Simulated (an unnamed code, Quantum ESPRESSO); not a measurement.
# Quantum ESPRESSO and the unnamed code on the carriers of NaCoO2, part 2 of 5

Aim: do two plane-wave programs agree on the gap, masses and deformation potentials of NaCoO2?

Quantum ESPRESSO 7.5 and the unnamed code; DFT PBEsol, scalar-relativistic, plane waves, PseudoDojo stringent norm-conserving pseudopotentials (the session's first sound run).

So far, gap on the ground-state mesh (eV): step 2 (ground state, Quantum ESPRESSO) 0.887.

## (3) Bands over the whole zone, Quantum ESPRESSO

Transport needs the bands over the whole zone. They are solved at fixed density on 18×18×8 points, with empty bands.

File nscf.in:

```
&CONTROL
  verbosity = 'high'
  calculation = 'nscf'
  prefix      = 'x'
  outdir      = './tmp'
  pseudo_dir  = './pseudo'
/
&SYSTEM
  nbnd = 29
  ibrav       = 0
  nat         = 4
  ntyp        = 3
  ecutwfc     = 104.0
  occupations = 'fixed'
/
&ELECTRONS
  diago_full_acc = .true.
  diago_thr_init = 1.0d-9
  conv_thr         = 1.0d-12
  mixing_beta      = 0.7
  electron_maxstep = 100
/
ATOMIC_SPECIES
 Na     22.9898  Na.upf
 Co     58.9332  Co.upf
 O      15.9990  O.upf
CELL_PARAMETERS angstrom
     2.860070020    0.000000000    0.000000000
    -1.430035010    2.476893293    0.000000000
     0.000000000    0.000000000    5.323643106
ATOMIC_POSITIONS crystal
 Na     0.000000000   0.000000000   0.500000000
 Co     0.000000000   0.000000000   0.000000000
 O      0.333333333   0.666666667   0.184570054
 O      0.666666667   0.333333333   0.815429946
K_POINTS automatic
 18 18 8 0 0 0
```

Started as:

```bash
> OMP_NUM_THREADS=1 mpirun -n 4 pw.x -nk 4 -in nscf.in > nscf.out
```

The log of the run:

```text
[banner, memory and clock lines left out]
Program PWSCF v.7.5

     Atomic positions and unit cell read from directory:
     ./tmp/x.save/

     Message from routine setup:
     using ibrav=0 with symmetry is DISCOURAGED, use correct ibrav instead

     G-vector sticks info

     bravais-lattice index     =            0
     lattice parameter (alat)  =       5.4047  a.u.
     unit-cell volume          =     254.5010 (a.u.)^3
     number of atoms/cell      =            4
     number of atomic types    =            3
     number of electrons       =        38.00
     number of Kohn-Sham states=           29
     kinetic-energy cutoff     =     104.0000  Ry
     charge density cutoff     =     416.0000  Ry
     Exchange-correlation= PBESOL
                           (   1   4  10   8   0   0   0)

     celldm(1)=   5.404749  celldm(2)=   0.000000  celldm(3)=   0.000000
     celldm(4)=   0.000000  celldm(5)=   0.000000  celldm(6)=   0.000000

     crystal axes: (cart. coord. in units of alat)
               a(1) = (   1.000000   0.000000   0.000000 )
               a(2) = (  -0.500000   0.866025   0.000000 )
               a(3) = (   0.000000   0.000000   1.861368 )

     reciprocal axes: (cart. coord. in units 2 pi/alat)
               b(1) = (  1.000000  0.577350 -0.000000 )
               b(2) = (  0.000000  1.154701  0.000000 )
               b(3) = (  0.000000 -0.000000  0.537239 )

     PseudoPot. # 1 for Na read from file:
     ./pseudo/Na.upf
     Pseudo is Norm-conserving, Zval =  9.0
     Using radial grid of 2016 points,  4 beta functions with:
                l(1) =   0
                l(2) =   0
                l(3) =   1
                l(4) =   1

     PseudoPot. # 2 for Co read from file:
     ./pseudo/Co.upf
     Pseudo is Norm-conserving + core correction, Zval = 17.0
     Using radial grid of 1388 points,  6 beta functions with:
                l(1) =   0
                l(2) =   0
                l(3) =   1
                l(4) =   1
                l(5) =   2
                l(6) =   2

     PseudoPot. # 3 for O  read from file:
     ./pseudo/O.upf
     Pseudo is Norm-conserving + core correction, Zval =  6.0
     Using radial grid of  936 points,  5 beta functions with:
                l(1) =   0
                l(2) =   0
                l(3) =   1
                l(4) =   1
                l(5) =   2

     atomic species   valence    mass     pseudopotential
     Na                9.00    22.98980     Na( 1.00)
     Co               17.00    58.93320     Co( 1.00)
     O                 6.00    15.99900     O ( 1.00)

     12 Sym. Ops., with inversion, found

   Cartesian axes

     site n.     atom                  positions (alat units)
         1        Na     tau(   1) = (   0.0000000   0.0000000   0.9306841  )
         2        Co     tau(   2) = (   0.0000000   0.0000000   0.0000000  )
         3        O      tau(   3) = (  -0.0000000   0.5773503   0.3435528  )
         4        O      tau(   4) = (   0.5000000   0.2886751   1.5178153  )

   Crystallographic axes

     site n.     atom                  positions (cryst. coord.)
         1        Na     tau(   1) = (  0.0000000  0.0000000  0.5000000  )
         2        Co     tau(   2) = (  0.0000000  0.0000000  0.0000000  )
         3        O      tau(   3) = (  0.3333333  0.6666667  0.1845701  )
         4        O      tau(   4) = (  0.6666667  0.3333333  0.8154299  )

     number of k points=   266
                       cart. coord. in units 2pi/alat
        k(    1) = (   0.0000000   0.0000000   0.0000000), wk =   0.0007716
        k(    2) = (   0.0000000   0.0000000   0.0671549), wk =   0.0015432
        k(    3) = (   0.0000000   0.0000000   0.1343098), wk =   0.0015432
        k(    4) = (   0.0000000   0.0000000   0.2014647), wk =   0.0015432
        k(    5) = (   0.0000000   0.0000000  -0.2686196), wk =   0.0007716
        k(    6) = (   0.0000000   0.0641500   0.0000000), wk =   0.0046296
        [...]

                       cryst. coord.
        k(    1) = (   0.0000000   0.0000000   0.0000000), wk =   0.0007716
        k(    2) = (   0.0000000   0.0000000   0.1250000), wk =   0.0015432
        k(    3) = (   0.0000000   0.0000000   0.2500000), wk =   0.0015432
        k(    4) = (   0.0000000   0.0000000   0.3750000), wk =   0.0015432
        k(    5) = (   0.0000000   0.0000000  -0.5000000), wk =   0.0007716
        k(    6) = (   0.0000000   0.0555556   0.0000000), wk =   0.0046296
        [...]

     Dense  grid:    36551 G-vectors     FFT dimensions: (  36,  36,  72)

     The potential is recalculated from file :
     ./tmp/x.save/charge-density

     Starting wfcs are   23 randomized atomic wfcs +    6 random wfcs

     Band Structure Calculation
     Davidson diagonalization with overlap

     Computing kpt #:     1  of    67 on this pool

     Computing kpt #:     2  of    67 on this pool

     Computing kpt #:     3  of    67 on this pool

     Computing kpt #:     4  of    67 on this pool

     Computing kpt #:     5  of    67 on this pool

     Computing kpt #:     6  of    67 on this pool

     Computing kpt #:     7  of    67 on this pool

     Computing kpt #:     8  of    67 on this pool

     Computing kpt #:     9  of    67 on this pool

     Computing kpt #:    10  of    67 on this pool

     Computing kpt #:    11  of    67 on this pool

     Computing kpt #:    12  of    67 on this pool

     Computing kpt #:    13  of    67 on this pool

     Computing kpt #:    14  of    67 on this pool

     Computing kpt #:    15  of    67 on this pool

     Computing kpt #:    16  of    67 on this pool

[...]
Computing kpt #:    60  of    67 on this pool

     Computing kpt #:    61  of    67 on this pool

     Computing kpt #:    62  of    67 on this pool

     Computing kpt #:    63  of    67 on this pool

     Computing kpt #:    64  of    67 on this pool

     Computing kpt #:    65  of    67 on this pool

     Computing kpt #:    66  of    67 on this pool

     Computing kpt #:    67  of    67 on this pool

     ethr =  1.00E-09,  avg # of iterations = 23.7

     End of band structure calculation

          k = 0.0000 0.0000 0.0000 (  4599 PWs)   bands (ev):

   -83.8022 -47.2362 -47.2362 -47.1674 -40.5082 -12.6887 -12.5000 -12.5000
    -9.1050  -7.1659   4.0223   5.5206   5.5206   8.2319   8.7063   8.7063
     9.8685   9.8685  10.6860  12.9947  12.9947  14.3121  18.9797  20.5405
    27.6465  28.5734  28.5734  29.5486  29.9875

          k = 0.0000 0.0000 0.0672 (  4581 PWs)   bands (ev):

   -83.8022 -47.2362 -47.2362 -47.1675 -40.5081 -12.6938 -12.5000 -12.5000
    -9.0757  -7.1985   4.1027   5.5228   5.5228   8.0529   8.7001   8.7001
     9.8688   9.8688  10.7377  13.0000  13.0000  14.4867  18.8943  20.4331
    27.5238  28.4042  28.4042  29.7183  30.2332

          k = 0.0000 0.0000 0.1343 (  4581 PWs)   bands (ev):

   -83.8022 -47.2362 -47.2362 -47.1675 -40.5081 -12.7058 -12.5001 -12.5001
    -9.0010  -7.2812   4.3186   5.5283   5.5283   7.6322   8.6854   8.6854
     9.8697   9.8697  10.8352  13.0127  13.0127  14.9499  18.6003  20.2263
    27.2530  28.1130  28.1130  30.1633  30.7296

          k = 0.0000 0.0000 0.2015 (  4526 PWs)   bands (ev):

   -83.8022 -47.2362 -47.2362 -47.1675 -40.5080 -12.7177 -12.5001 -12.5001
    -8.9195  -7.3708   4.5809   5.5337   5.5337   7.1973   8.6707   8.6707
     9.8706   9.8706  10.9081  13.0253  13.0253  15.5254  18.1297  20.0907
    27.0116  27.8972  27.8972  30.6912  31.2083

     [... levels at further points cut ...]
          k =-0.2778 0.5453-0.2015 (  4559 PWs)   bands (ev):

   -83.7954 -47.2882 -47.2753 -47.1561 -40.4612 -12.7864 -12.7096 -12.5371
    -7.3722  -7.2909   4.5200   4.7326   5.3444   6.4816   6.6840   6.9974
    10.1319  10.7404  10.8418  12.3600  12.4483  19.0677  19.8145  22.4373
    23.8268  24.1949  25.0475  26.6707  29.0430

     highest occupied, lowest unoccupied level (ev):    11.0377   11.8281

     XML data file, pseudopotentials, collected wavefunctions
```

Numbers from this step:

```
gap on the band mesh : 0.7904 eV
```

## (4) Effective masses, Quantum ESPRESSO

Central differences along 13 directions give the curvature at each extremum. Two step lengths are used, which the caption names.

bands.in, as its differences from nscf.in of step 3:

```diff
@@ -2,3 +2,3 @@
   verbosity = 'high'
-  calculation = 'nscf'
+  calculation = 'bands'
   prefix      = 'x'
@@ -35,3 +35,12 @@
  O      0.666666667   0.333333333   0.815429946
-K_POINTS automatic
- 18 18 8 0 0 0
+K_POINTS crystal
+ 159
+   0.000000000  0.266062565  0.331927312 1
+   0.018207771  0.256958679  0.331927312 1
+   0.000000000  0.281830957  0.331927312 1
+   0.000000000  0.266062565  0.365818676 1
+   0.012874839  0.270775083  0.331927312 1
+   0.012874839  0.248475208  0.331927312 1
+   0.012874839  0.259625146  0.355892125 1
+   0.012874839  0.259625146  0.307962498 1
+      [... 151 more points cut here ...]
```

Started as:

```bash
> OMP_NUM_THREADS=1 mpirun -n 4 pw.x -nk 4 -in bands.in > bands.out
```

The log of the run:

```text
[banner, memory and clock lines left out]
Program PWSCF v.7.5

     Atomic positions and unit cell read from directory:
     ./tmp/x.save/

     Message from routine setup:
     using ibrav=0 with symmetry is DISCOURAGED, use correct ibrav instead

     G-vector sticks info

     bravais-lattice index     =            0
     lattice parameter (alat)  =       5.4047  a.u.
     unit-cell volume          =     254.5010 (a.u.)^3
     number of atoms/cell      =            4
     number of atomic types    =            3
     number of electrons       =        38.00
     number of Kohn-Sham states=           29
     kinetic-energy cutoff     =     104.0000  Ry
     charge density cutoff     =     416.0000  Ry
     Exchange-correlation= PBESOL
                           (   1   4  10   8   0   0   0)

     celldm(1)=   5.404749  celldm(2)=   0.000000  celldm(3)=   0.000000
     celldm(4)=   0.000000  celldm(5)=   0.000000  celldm(6)=   0.000000

     crystal axes: (cart. coord. in units of alat)
               a(1) = (   1.000000   0.000000   0.000000 )
               a(2) = (  -0.500000   0.866025   0.000000 )
               a(3) = (   0.000000   0.000000   1.861368 )

     reciprocal axes: (cart. coord. in units 2 pi/alat)
               b(1) = (  1.000000  0.577350 -0.000000 )
               b(2) = (  0.000000  1.154701  0.000000 )
               b(3) = (  0.000000 -0.000000  0.537239 )

     PseudoPot. # 1 for Na read from file:
     ./pseudo/Na.upf
     Pseudo is Norm-conserving, Zval =  9.0
     Using radial grid of 2016 points,  4 beta functions with:
                l(1) =   0
                l(2) =   0
                l(3) =   1
                l(4) =   1

     PseudoPot. # 2 for Co read from file:
     ./pseudo/Co.upf
     Pseudo is Norm-conserving + core correction, Zval = 17.0
     Using radial grid of 1388 points,  6 beta functions with:
                l(1) =   0
                l(2) =   0
                l(3) =   1
                l(4) =   1
                l(5) =   2
                l(6) =   2

     PseudoPot. # 3 for O  read from file:
     ./pseudo/O.upf
     Pseudo is Norm-conserving + core correction, Zval =  6.0
     Using radial grid of  936 points,  5 beta functions with:
                l(1) =   0
                l(2) =   0
                l(3) =   1
                l(4) =   1
                l(5) =   2

     atomic species   valence    mass     pseudopotential
     Na                9.00    22.98980     Na( 1.00)
     Co               17.00    58.93320     Co( 1.00)
     O                 6.00    15.99900     O ( 1.00)

     12 Sym. Ops., with inversion, found

   Cartesian axes

     site n.     atom                  positions (alat units)
         1        Na     tau(   1) = (   0.0000000   0.0000000   0.9306841  )
         2        Co     tau(   2) = (   0.0000000   0.0000000   0.0000000  )
         3        O      tau(   3) = (  -0.0000000   0.5773503   0.3435528  )
         4        O      tau(   4) = (   0.5000000   0.2886751   1.5178153  )

   Crystallographic axes

     site n.     atom                  positions (cryst. coord.)
         1        Na     tau(   1) = (  0.0000000  0.0000000  0.5000000  )
         2        Co     tau(   2) = (  0.0000000  0.0000000  0.0000000  )
         3        O      tau(   3) = (  0.3333333  0.6666667  0.1845701  )
         4        O      tau(   4) = (  0.6666667  0.3333333  0.8154299  )

     number of k points=   159
                       cart. coord. in units 2pi/alat
        k(    1) = (   0.0000000   0.3072226   0.1783244), wk =   0.0125786
        k(    2) = (   0.0182078   0.3072226   0.1783244), wk =   0.0125786
        k(    3) = (   0.0000000   0.3254304   0.1783244), wk =   0.0125786
        k(    4) = (   0.0000000   0.3072226   0.1965322), wk =   0.0125786
        k(    5) = (   0.0128748   0.3200974   0.1783244), wk =   0.0125786
        k(    6) = (   0.0128748   0.2943477   0.1783244), wk =   0.0125786
        [...]

                       cryst. coord.
        k(    1) = (   0.0000000   0.2660626   0.3319273), wk =   0.0125786
        k(    2) = (   0.0182078   0.2569587   0.3319273), wk =   0.0125786
        k(    3) = (   0.0000000   0.2818310   0.3319273), wk =   0.0125786
        k(    4) = (   0.0000000   0.2660626   0.3658187), wk =   0.0125786
        k(    5) = (   0.0128748   0.2707751   0.3319273), wk =   0.0125786
        k(    6) = (   0.0128748   0.2484752   0.3319273), wk =   0.0125786
        [...]

     Dense  grid:    36551 G-vectors     FFT dimensions: (  36,  36,  72)

     The potential is recalculated from file :
     ./tmp/x.save/charge-density

     Starting wfcs are   23 randomized atomic wfcs +    6 random wfcs

     Band Structure Calculation
     Davidson diagonalization with overlap

     Computing kpt #:     1  of    40 on this pool

     Computing kpt #:     2  of    40 on this pool

     Computing kpt #:     3  of    40 on this pool

     Computing kpt #:     4  of    40 on this pool

     Computing kpt #:     5  of    40 on this pool

     Computing kpt #:     6  of    40 on this pool

     Computing kpt #:     7  of    40 on this pool

     Computing kpt #:     8  of    40 on this pool

     Computing kpt #:     9  of    40 on this pool

     Computing kpt #:    10  of    40 on this pool

     Computing kpt #:    11  of    40 on this pool

     Computing kpt #:    12  of    40 on this pool

     Computing kpt #:    13  of    40 on this pool

     Computing kpt #:    14  of    40 on this pool

     Computing kpt #:    15  of    40 on this pool

     Computing kpt #:    16  of    40 on this pool

[...]
Computing kpt #:    33  of    40 on this pool

     Computing kpt #:    34  of    40 on this pool

     Computing kpt #:    35  of    40 on this pool

     Computing kpt #:    36  of    40 on this pool

     Computing kpt #:    37  of    40 on this pool

     Computing kpt #:    38  of    40 on this pool

     Computing kpt #:    39  of    40 on this pool

     Computing kpt #:    40  of    40 on this pool

     ethr =  1.00E-09,  avg # of iterations = 21.8

     End of band structure calculation

          k = 0.0000 0.3072 0.1783 (  4557 PWs)   bands (ev):

   -83.7989 -47.2727 -47.2449 -47.1619 -40.4848 -12.7130 -12.6206 -12.5408
    -8.2631  -7.2730   4.5299   5.2207   5.8432   6.0748   7.5646   8.2461
    10.0647  10.6265  10.9965  11.8136  12.7743  16.9146  20.2330  21.9037
    23.0902  25.0968  27.0973  29.0519  29.0976

          k = 0.0182 0.3072 0.1783 (  4556 PWs)   bands (ev):

   -83.7989 -47.2728 -47.2450 -47.1618 -40.4848 -12.7131 -12.6204 -12.5413
    -8.2612  -7.2727   4.5313   5.2198   5.8380   6.0808   7.5516   8.2469
    10.0707  10.6266  10.9948  11.8178  12.7679  16.9164  20.2431  21.9091
    23.0917  25.0943  27.0805  28.9150  29.1999

          k = 0.0000 0.3254 0.1783 (  4562 PWs)   bands (ev):

   -83.7986 -47.2760 -47.2457 -47.1613 -40.4828 -12.7309 -12.6130 -12.5444
    -8.1937  -7.2710   4.4896   5.1992   5.8661   6.0054   7.5118   8.2155
    10.0546  10.6335  10.9789  11.8231  12.7756  17.0372  20.3658  21.8381
    22.9805  25.0012  27.0033  28.9684  29.0728

          k = 0.0000 0.3072 0.1965 (  4557 PWs)   bands (ev):

   -83.7989 -47.2727 -47.2449 -47.1619 -40.4848 -12.7127 -12.6219 -12.5408
    -8.2558  -7.2800   4.5189   5.2161   5.8442   6.1140   7.5632   8.2207
    10.0639  10.6259  10.9960  11.8184  12.7757  16.9435  20.1770  21.9906
    22.9746  25.1255  27.0560  29.0330  29.0390

     [... levels at further points cut ...]
          k = 0.1216 0.1532-0.2896 (  4547 PWs)   bands (ev):

   -83.8007 -47.2530 -47.2406 -47.1649 -40.4971 -12.6760 -12.5983 -12.5211
    -8.6061  -7.3419   4.8674   5.0121   5.6708   7.2132   7.7993   7.9887
    10.1751  10.3664  11.0321  12.2452  12.8060  16.3649  19.0256  21.2931
    24.4817  27.0074  27.2283  28.5305  29.1929

     XML data file, pseudopotentials, collected wavefunctions
```

Numbers from this step:

```yaml
gap: 0.7688 eV
least_direct_gap_at_the_extrema: 0.817 eV
```

Principal masses from central differences at 0.008 and 0.03 1/Å; none where several bands meet, where no mass tensor could be fitted or where the gap at the point is too small for a parabola; 0.04 and 0.08 1/Å away from Γ, extrapolated to zero step, since the plane-wave count jumps with k; further search points (duplicates, points on the flank of a listed extremum, points without a mass tensor) are left out. Band extrema:

| band | point | k1 | k2 | k3 | valleys in the zone | degeneracy | E - E_VBM (eV) | direct gap there (eV) | m1 (m_e) | m2 (m_e) | m3 (m_e) | DOS mass of one valley (m_e) | conductivity mass (m_e) | non-parabolicity (1/eV) |
| --- | --- | --- | --- | --- | --- | --- | --- | --- | --- | --- | --- | --- | --- | --- |
| conduction | (0,0.27,0.33) | 0 | 0.2661 | 0.3319 | 6 | 1 | 0.7688 | 0.817 | 0.619 | 1.28 | 1.43 | 1.04 | 0.97 | - |
| valence | (0,0.18,0.44) | 0 | 0.185 | 0.4385 | 6 | 1 | 0 | 1.037 | 1.75 | 4.37 | 12.9 | 4.63 | 3.42 | - |

Cartesian directions of the cell. Directional masses, by row:

| band | point | branch from the edge | offset from the edge (eV) | m along 100 (m_e) | m along 010 (m_e) | m along 001 (m_e) | m along 110 (m_e) | m along 101 (m_e) | m along 011 (m_e) | m along 111 (m_e) |
| --- | --- | --- | --- | --- | --- | --- | --- | --- | --- | --- |
| conduction | (0,0.27,0.33) | 1 | 0 | 1.43 | 0.626 | 1.25 | 0.871 | 1.33 | 0.756 | 0.897 |
| valence | (0,0.18,0.44) | 1 | 0 | 12.9 | 2.52 | 2.48 | 4.22 | 4.17 | 1.75 | 2.46 |

The refined gap is 0.769 eV, 118 meV under the value on the ground-state mesh, which misses an extremum.

[end of part 2 of 5]

[Launcher and loader lines and one remark on files are left out of these logs.]

[Logs are printed without paths, hosts, clocks, repeated set-up lines and the standing remarks that a program may print on its own settings, such as how far it seeks lower states.]

[Hosts, paths, dates, database ids (printed as entryN), source tags and the programs' standing remarks are cut or masked in the printed files.]
